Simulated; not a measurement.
## Ba2CoWO6: which magnetic order is lowest

Wanted: the moments of Ba2CoWO6 and the energy of each order that was tried.

Method: PBE with U = 3.5 eV on Co d; plane-wave spin-polarised DFT, collinear, default PAW files, self-consistent single point.

The experiments to compare with:

For Ba2CoWO6, cubic double perovskite, rock-salt ordered (powder from earlier report, 2 K), “Growth of Ba2CoWO6 Single Crystals and their Magnetic, Thermodynamic and Electronic Properties” (2024, arxiv:2408.08680) quotes earlier work: moment (ordered moment per Co) 2 μB [literature value cited from earlier neutron work; total moment including orbital part].

Most raw output is cut from this account.

In doubt: couplings from runs with rigid moments are approximate, which bears on exchange couplings and what follows from them.

### Step 1. Starting point

The structure is cubic, space group Fm-3m (No. 225). Conventional cell: a = 8.108 Å, b = 8.108 Å, c = 8.108 Å, α = 90.00°, β = 90.00°, γ = 90.00°. Nearest to Ba lie 12 O at 2.87 Å. Co has 6 O at 2.13 Å nearest. Nearest to W lie 6 O at 1.93 Å. O has 1 W at 1.93 Å and 1 Co at 2.13 Å and 4 Ba at 2.87 Å nearest. Farther neighbours and most contacts between anions are not listed.

### Step 2. Start 1: ferro +

The first start has every moment pointing the same way.

Input file input.yaml:

```yaml
crystal:
  lattice:
    - [0.0, 4.053995, 4.053995]
    - [4.053995, 0.0, 4.053995]
    - [4.053995, 4.053995, 0.0]
  atoms:
    - { symbol: Ba, position: [0.25, 0.25, 0.25] }
    - { symbol: Ba, position: [0.75, 0.75, 0.75] }
    - { symbol: Co, position: [0.0, 0.0, 0.0], spin: 3.0 }
    - { symbol: W, position: [0.5, 0.5, 0.5] }
    - { symbol: O, position: [0.7375, 0.2625, 0.2625] }
    - { symbol: O, position: [0.2625, 0.7375, 0.2625] }
    - { symbol: O, position: [0.2625, 0.7375, 0.7375] }
    - { symbol: O, position: [0.7375, 0.2625, 0.7375] }
    - { symbol: O, position: [0.2625, 0.2625, 0.7375] }
    - { symbol: O, position: [0.7375, 0.7375, 0.2625] }
magnetization:
  spin_polarized: true
kpoints:
  mp_grid: { grid: [6, 6, 6] }
hamiltonian:
  xc: pbe
  hubbard: { sites: [{ species: Co, l: d, u_eff: 3.5 }] }
scf:
  occupations: { method: fermi_dirac, width: 0.05 }
checkpoint:
  write: ground.run
  compress: false
  write_wavefunctions: false
  write_every: 100000
```

The run is started by

```sh
$ dft run input.yaml --threads 4 --pin off --max-ram 15360MiB --backend cpu --events-out ev --progress --plain --runs-dir out
```

Run time: 2 min. Hardware: 4 threads of Arm Neoverse V1, shared host; peak memory 2.6 GiB.

Site moment by atom:

```
atom  site moment (μB)
 Ba1              0.00
 Ba2              0.00
 Co3              2.60
  W4              0.02
  O5              0.04
  O6              0.04
  O7              0.04
  O8              0.04
  O9              0.04
 O10              0.04
```

The run ends ferromagnetic, with moments up to 2.60 μB.

### Step 3. Run 2 (antiferro q=(0,1/2,1/2) +−)

Wavevectors q are in fractions of the reciprocal vectors of the first cell as typed.

Opposed moments come next; the k mesh has the same density, so that energies compare.

To compare like with like, the orbital state of the lowest run so far is carried over.

The cell is doubled to 20 atoms to hold this order.

Input file input.yaml:

```yaml
crystal:
  lattice:
    - [0.0, 4.053995, 4.053995]
    - [8.10799, 0.0, 8.10799]
    - [8.10799, 4.053995, 4.053995]
  atoms:
    - { symbol: Ba, position: [0.25, 0.0, 0.25] }
    - { symbol: Ba, position: [0.25, 0.5, 0.25] }
    - { symbol: Ba, position: [0.75, 0.0, 0.75] }
    - { symbol: Ba, position: [0.75, 0.5, 0.75] }
    - { symbol: Co, position: [0.0, 0.0, 0.0], spin: 3.0 }
    - { symbol: Co, position: [0.0, 0.5, 0.0], spin: -3.0 }
    - { symbol: W, position: [0.5, 0.0, 0.5] }
    - { symbol: W, position: [0.5, 0.5, 0.5] }
    - { symbol: O, position: [0.7375, 0.0, 0.2625] }
    - { symbol: O, position: [0.7375, 0.5, 0.2625] }
    - { symbol: O, position: [0.2625, 0.2375, 0.2625] }
    - { symbol: O, position: [0.2625, 0.7375, 0.2625] }
    - { symbol: O, position: [0.2625, 0.0, 0.7375] }
    - { symbol: O, position: [0.2625, 0.5, 0.7375] }
    - { symbol: O, position: [0.7375, 0.7625, 0.7375] }
    - { symbol: O, position: [0.7375, 0.2625, 0.7375] }
    - { symbol: O, position: [0.2625, 0.7625, 0.7375] }
    - { symbol: O, position: [0.2625, 0.2625, 0.7375] }
    - { symbol: O, position: [0.7375, 0.2375, 0.2625] }
    - { symbol: O, position: [0.7375, 0.7375, 0.2625] }
magnetization:
  spin_polarized: true
kpoints:
  mp_grid: { grid: [6, 3, 6] }
hamiltonian:
  xc: pbe
  hubbard:
    occupation_matrices:
      a2_more:
        matrix:
          - [0.9943, 0.0001, 0.0001, 0.0, 0.0001]
          - [0.0001, 0.9952, 0.0009, 0.0001, -0.0009]
          - [0.0001, 0.0009, 0.9952, -0.0001, -0.0009]
          - [0.0, 0.0001, -0.0001, 0.9943, 0.0]
          - [0.0001, -0.0009, -0.0009, 0.0, 0.9952]
      a2_less:
        matrix:
          - [0.1572, -0.0682, -0.0682, 0.0, -0.1364]
          - [-0.0682, 0.6523, -0.2997, -0.1181, 0.2997]
          - [-0.0682, -0.2997, 0.6523, 0.1181, 0.2997]
          - [0.0, -0.1181, 0.1181, 0.1572, 0.0]
          - [-0.1364, 0.2997, 0.2997, 0.0, 0.6523]
    sites:
      - { site: 4, l: d, u_eff: 3.5, starting_ns: [{ spin: up, occupation_matrix: a2_more }, { spin: down, occupation_matrix: a2_less }] }
      - { site: 5, l: d, u_eff: 3.5, starting_ns: [{ spin: up, occupation_matrix: a2_less }, { spin: down, occupation_matrix: a2_more }] }
scf:
  occupations: { method: fermi_dirac, width: 0.05 }
  lower_state_search: "off"
checkpoint:
  write: ground.run
  compress: false
  write_wavefunctions: false
  write_every: 100000
```

It took 56 s on 4 threads; peak memory 2.8 GiB.

Site moment by atom:

```
atom  site moment (μB)
 Ba1              0.00
 Ba2              0.00
 Ba3              0.00
 Ba4              0.00
 Co5              2.60
 Co6             -2.60
  W7             -0.01
  W8              0.01
  O9              0.03
 O10             -0.03
 O11             -0.04
 O12              0.04
 O13              0.03
 O14             -0.03
 O15             -0.04
 O16              0.04
 O17             -0.04
 O18              0.04
 O19             -0.04
 O20              0.04
```

The run ends antiferromagnetic, with moments up to 2.60 μB.

### Step 4. Order 3, typed as antiferro q=(0,0,1/2) +−

The density is converged from the given moments; the state reached depends on that start.

The shells start from the occupation matrices of the lowest run so far, in the hope that the orders share one orbital state.

The cell is doubled to 20 atoms to hold this order.

This run holds the same structure in another cell (b 11.466 → 5.733 Å, c 9.930 → 11.466 Å, α 30.0 → 60.0°, β 54.7 → 60.0°).

Input file input.yaml:

```yaml
crystal:
  lattice:
    - [0.0, 4.053995, 4.053995]
    - [4.053995, 0.0, 4.053995]
    - [8.10799, 8.10799, 0.0]
  atoms:
    - { symbol: Ba, position: [0.25, 0.25, 0.125] }
    - { symbol: Ba, position: [0.25, 0.25, 0.625] }
    - { symbol: Ba, position: [0.75, 0.75, 0.375] }
    - { symbol: Ba, position: [0.75, 0.75, 0.875] }
    - { symbol: Co, position: [0.0, 0.0, 0.0], spin: 3.0 }
    - { symbol: Co, position: [0.0, 0.0, 0.5], spin: -3.0 }
    - { symbol: W, position: [0.5, 0.5, 0.25] }
    - { symbol: W, position: [0.5, 0.5, 0.75] }
    - { symbol: O, position: [0.7375, 0.2625, 0.13125] }
    - { symbol: O, position: [0.7375, 0.2625, 0.63125] }
    - { symbol: O, position: [0.2625, 0.7375, 0.13125] }
    - { symbol: O, position: [0.2625, 0.7375, 0.63125] }
    - { symbol: O, position: [0.2625, 0.7375, 0.36875] }
    - { symbol: O, position: [0.2625, 0.7375, 0.86875] }
    - { symbol: O, position: [0.7375, 0.2625, 0.36875] }
    - { symbol: O, position: [0.7375, 0.2625, 0.86875] }
    - { symbol: O, position: [0.2625, 0.2625, 0.36875] }
    - { symbol: O, position: [0.2625, 0.2625, 0.86875] }
    - { symbol: O, position: [0.7375, 0.7375, 0.13125] }
    - { symbol: O, position: [0.7375, 0.7375, 0.63125] }
magnetization:
  spin_polarized: true
kpoints:
  mp_grid: { grid: [6, 6, 3] }
hamiltonian:
  xc: pbe
  hubbard:
    occupation_matrices:
      a2_more:
        matrix:
          - [0.9943, 0.0001, 0.0, 0.0, 0.0001]
          - [0.0001, 0.9951, 0.0009, 0.0001, -0.0009]
          - [0.0, 0.0009, 0.9952, -0.0001, -0.0009]
          - [0.0, 0.0001, -0.0001, 0.9943, 0.0]
          - [0.0001, -0.0009, -0.0009, 0.0, 0.9951]
      a2_less:
        matrix:
          - [0.1572, -0.0681, -0.0683, -0.0001, -0.1364]
          - [-0.0681, 0.6521, -0.2996, -0.1181, 0.3002]
          - [-0.0683, -0.2996, 0.6529, 0.1183, 0.2996]
          - [-0.0001, -0.1181, 0.1183, 0.1572, 0.0001]
          - [-0.1364, 0.3002, 0.2996, 0.0001, 0.6521]
    sites:
      - { site: 4, l: d, u_eff: 3.5, starting_ns: [{ spin: up, occupation_matrix: a2_more }, { spin: down, occupation_matrix: a2_less }] }
      - { site: 5, l: d, u_eff: 3.5, starting_ns: [{ spin: up, occupation_matrix: a2_less }, { spin: down, occupation_matrix: a2_more }] }
scf:
  occupations: { method: fermi_dirac, width: 0.05 }
  lower_state_search: "off"
checkpoint:
  write: ground.run
  compress: false
  write_wavefunctions: false
  write_every: 100000
```

It took 49 s on 4 threads; peak memory 2.8 GiB.

Site moment by atom:

```
atom  site moment (μB)
 Ba1              0.00
 Ba2              0.00
 Ba3              0.00
 Ba4              0.00
 Co5              2.60
 Co6             -2.60
  W7              0.00
  W8              0.00
  O9              0.03
 O10             -0.03
 O11              0.03
 O12             -0.03
 O13             -0.03
 O14              0.03
 O15             -0.03
 O16              0.03
 O17             -0.03
 O18              0.03
 O19              0.03
 O20             -0.03
```

The run ends antiferromagnetic, with moments up to 2.60 μB, 1.04 meV an atom below the first run in free energy.

### Step 5. Run 4 (antiferro q=(0,1/2,1/2) +−)

An open shell under U can end in several orbital states, so this order is run again from the occupation matrices of the lowest run so far.

Input file input.yaml:

```yaml
crystal:
  lattice:
    - [0.0, 4.053995, 4.053995]
    - [8.10799, 0.0, 8.10799]
    - [8.10799, 4.053995, 4.053995]
  atoms:
    - { symbol: Ba, position: [0.25, 0.0, 0.25] }
    - { symbol: Ba, position: [0.25, 0.5, 0.25] }
    - { symbol: Ba, position: [0.75, 0.0, 0.75] }
    - { symbol: Ba, position: [0.75, 0.5, 0.75] }
    - { symbol: Co, position: [0.0, 0.0, 0.0], spin: 3.0 }
    - { symbol: Co, position: [0.0, 0.5, 0.0], spin: -3.0 }
    - { symbol: W, position: [0.5, 0.0, 0.5] }
    - { symbol: W, position: [0.5, 0.5, 0.5] }
    - { symbol: O, position: [0.7375, 0.0, 0.2625] }
    - { symbol: O, position: [0.7375, 0.5, 0.2625] }
    - { symbol: O, position: [0.2625, 0.2375, 0.2625] }
    - { symbol: O, position: [0.2625, 0.7375, 0.2625] }
    - { symbol: O, position: [0.2625, 0.0, 0.7375] }
    - { symbol: O, position: [0.2625, 0.5, 0.7375] }
    - { symbol: O, position: [0.7375, 0.7625, 0.7375] }
    - { symbol: O, position: [0.7375, 0.2625, 0.7375] }
    - { symbol: O, position: [0.2625, 0.7625, 0.7375] }
    - { symbol: O, position: [0.2625, 0.2625, 0.7375] }
    - { symbol: O, position: [0.7375, 0.2375, 0.2625] }
    - { symbol: O, position: [0.7375, 0.7375, 0.2625] }
magnetization:
  spin_polarized: true
kpoints:
  mp_grid: { grid: [6, 3, 6] }
hamiltonian:
  xc: pbe
  hubbard:
    occupation_matrices:
      a2_more:
        matrix:
          - [0.9938, 0.0001, 0.0001, 0.0, 0.0001]
          - [0.0001, 0.9951, 0.0009, 0.0001, -0.0009]
          - [0.0001, 0.0009, 0.9951, -0.0001, -0.0009]
          - [0.0, 0.0001, -0.0001, 0.9938, 0.0]
          - [0.0001, -0.0009, -0.0009, 0.0, 0.9951]
      a2_less:
        matrix:
          - [0.1594, -0.0677, -0.0679, 0.0, -0.1354]
          - [-0.0677, 0.6523, -0.2997, -0.1173, 0.3002]
          - [-0.0679, -0.2997, 0.6529, 0.1175, 0.2999]
          - [0.0, -0.1173, 0.1175, 0.1595, 0.0]
          - [-0.1354, 0.3002, 0.2999, 0.0, 0.652]
    sites:
      - { site: 4, l: d, u_eff: 3.5, starting_ns: [{ spin: up, occupation_matrix: a2_more }, { spin: down, occupation_matrix: a2_less }] }
      - { site: 5, l: d, u_eff: 3.5, starting_ns: [{ spin: up, occupation_matrix: a2_less }, { spin: down, occupation_matrix: a2_more }] }
scf:
  occupations: { method: fermi_dirac, width: 0.05 }
  lower_state_search: "off"
checkpoint:
  write: ground.run
  compress: false
  write_wavefunctions: false
  write_every: 100000
```

Elapsed: 55 s, on 4 threads; peak memory 2.8 GiB; 3.6 min of CPU time.

The run ends antiferromagnetic, with moments up to 2.60 μB.

It ends on the same state as the earlier run of this order.

### Step 6. Order 5, typed as ferro +

An open shell under U can end in several orbital states, so this order is run again from the occupation matrices of the lowest run so far.

Input file input.yaml:

```yaml
crystal:
  lattice:
    - [0.0, 4.053995, 4.053995]
    - [4.053995, 0.0, 4.053995]
    - [4.053995, 4.053995, 0.0]
  atoms:
    - { symbol: Ba, position: [0.25, 0.25, 0.25] }
    - { symbol: Ba, position: [0.75, 0.75, 0.75] }
    - { symbol: Co, position: [0.0, 0.0, 0.0], spin: 3.0 }
    - { symbol: W, position: [0.5, 0.5, 0.5] }
    - { symbol: O, position: [0.7375, 0.2625, 0.2625] }
    - { symbol: O, position: [0.2625, 0.7375, 0.2625] }
    - { symbol: O, position: [0.2625, 0.7375, 0.7375] }
    - { symbol: O, position: [0.7375, 0.2625, 0.7375] }
    - { symbol: O, position: [0.2625, 0.2625, 0.7375] }
    - { symbol: O, position: [0.7375, 0.7375, 0.2625] }
magnetization:
  spin_polarized: true
kpoints:
  mp_grid: { grid: [6, 6, 6] }
hamiltonian:
  xc: pbe
  hubbard:
    occupation_matrices:
      a2_more:
        matrix:
          - [0.9938, 0.0001, 0.0001, 0.0, 0.0001]
          - [0.0001, 0.9951, 0.0009, 0.0001, -0.0009]
          - [0.0001, 0.0009, 0.9951, -0.0001, -0.0009]
          - [0.0, 0.0001, -0.0001, 0.9938, 0.0]
          - [0.0001, -0.0009, -0.0009, 0.0, 0.9951]
      a2_less:
        matrix:
          - [0.1594, -0.0677, -0.0679, 0.0, -0.1354]
          - [-0.0677, 0.6523, -0.2997, -0.1173, 0.3002]
          - [-0.0679, -0.2997, 0.6529, 0.1175, 0.2999]
          - [0.0, -0.1173, 0.1175, 0.1595, 0.0]
          - [-0.1354, 0.3002, 0.2999, 0.0, 0.652]
    sites:
      - { site: 2, l: d, u_eff: 3.5, starting_ns: [{ spin: up, occupation_matrix: a2_more }, { spin: down, occupation_matrix: a2_less }] }
scf:
  occupations: { method: fermi_dirac, width: 0.05 }
  lower_state_search: "off"
checkpoint:
  write: ground.run
  compress: false
  write_wavefunctions: false
  write_every: 100000
```

Wall time 47 s (4 threads); peak memory 1.6 GiB.

The run ends ferromagnetic, with moments up to 2.60 μB.

It ends on the same state as the earlier run of this order.

### Step 7. Ranking

Lowest of the starts tried; no proof of the ground state. Ranking, by row:

```
               typed order        final state  order kept  energy over the lowest (meV an atom)  energy (meV a magnetic atom)  largest moment (μB)  net moment (μB a cell)  atoms
  antiferro q=(0,0,1/2) +-  antiferromagnetic         yes                                     0                             0                2.597                       0     20
antiferro q=(0,1/2,1/2) +-  antiferromagnetic         yes                                 1.037                         10.37                2.604                       0     20
                   ferro +      ferromagnetic         yes                                 1.043                         10.43                2.605                       3     10
```

### Step 8. Do the couplings give these energies?

Couplings from a run on the lowest state (rigid moments), the nearest shells, then any above a tenth of the largest J:

```
 pair  distance (Å)  mean J (meV)  range within the shell (meV)
Co–Co          5.73       -0.0419                         0.027
Co–Co          8.11        -0.917                             0
```

With E = −Σ J e·e over ordered pairs, summed pair by pair out to 9.93 Å, the orders cost (meV a magnetic atom):

```
               typed order  self-consistent  from the couplings
  antiferro q=(0,0,1/2) +-              0.0                 0.0
antiferro q=(0,1/2,1/2) +-             10.4                10.9
                   ferro +             10.4                11.6
```

### Step 9. Results

| Item | Value |
| --- | --- |
| lowest state found | antiferromagnetic (typed antiferro q=(0,0,1/2) +−) |
| largest site moment in that state | 2.60 μB |
| net moment a cell in that state | 0 μB |
| next state | antiferromagnetic, 10.4 meV a magnetic atom higher |

Of the runs that finished, the antiferromagnetic state from the start «antiferro q=(0,0,1/2) +−» lies lowest, with moments up to 2.60 μB, 10 meV a magnetic atom below the next, another antiferromagnetic state. The moments on Co change by no more than 1 % between the orders, so they keep their size. The couplings rank the orders as the self-consistent runs do; the largest miss is 1.13 meV, on an order at 10.4 meV.

Caveats: Only 3 distinct collinear end states were compared; further patterns, canted and longer-period orders are not in the ranking. Computed site moments are spin alone, inside a sphere; measured ones hold the orbital part as well. The cell is a database entry; whether it is the phase that this substance takes at low temperature was not checked, so the results belong to this structure alone. The program's own search for lower states was off in the run that this rests on.

Comparison with the measured values:

```
        quantity  measured  PBE with U = 3.5 eV on Co d
moment (Co) (μB)         2               2.60 (+29.9 %)
```

Measured values from arxiv:2408.08680 (2024).

How well it matches: The moment is off by +29.9 %. No cell relaxation is part of this session.

[Logs and program files are shortened in this print: banners, set-up blocks, solver, clock and traceback lines can be left out without a mark of their own.]

[Logs are printed without paths, hosts, clocks, repeated set-up lines and the standing remarks that a program may print on its own settings, such as how far it seeks lower states.]

[Hosts, paths, dates, database ids (printed as entryN), source tags and the programs' standing remarks are cut or masked in the printed files.]

[Where a cell is said to come from a database of computed structures, the database is the Materials Project.]
